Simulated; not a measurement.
Planning a run of the program on SnS (Pnma). The input:

```yaml
crystal:
  lattice:
    - [11.2, 0.0, 0.0]
    - [0.0, 3.987, 0.0]
    - [0.0, 0.0, 4.334]
  atoms:
    - { symbol: Sn, position: [0.1194, 0.25, 0.1198] }
    - { symbol: Sn, position: [0.3806, 0.75, 0.6198] }
    - { symbol: Sn, position: [0.6194, 0.25, 0.3802] }
    - { symbol: Sn, position: [0.8806, 0.75, 0.8802] }
    - { symbol: S, position: [0.8508, 0.25, 0.4793] }
    - { symbol: S, position: [0.6492, 0.75, 0.9793] }
    - { symbol: S, position: [0.3508, 0.25, 0.0207] }
    - { symbol: S, position: [0.1492, 0.75, 0.5207] }
kpoints:
  mp_grid: { grid: [2, 6, 6] }
hamiltonian:
  xc: pbe
scf:
  occupations: { method: fixed }
  n_extra_bands: 132
output:
  optics: { e_range: [0, 25], de: 0.1, sigma: 0.2 }
```

```sh
dft run input.yaml --threads 2 --pin off --max-ram 92160MiB --backend cuda --events-out ev --progress --plain --runs-dir out --devices 1 --max-vram 13GiB  # rebuilt from the run's record
```

How long will it take on 1 × NVIDIA H100 80GB HBM3 (shared by 6 runs) with 2 threads of AMD EPYC 7R13 (Zen 3), shared host, and how much memory?

It took 87 s; on shared hardware allow 44 s to 2.9 min. Peak host memory was 2.9 GiB.

[Paths, hosts, dates, memory and timing lines, banners, echoed tables and standing remarks are left out of the program output.]

[Logs are printed without paths, hosts, clocks, repeated set-up lines and the standing remarks that a program may print on its own settings, such as how far it seeks lower states.]

[Runs of the session that timed out or met a known fault of the program may be left out.]

[Cells called generated may have been cut or substituted from an entry of the Crystallography Open Database or the Materials Project.]

[Hosts, paths, dates, database ids (printed as entryN), source tags and the programs' standing remarks are cut or masked in the printed files.]
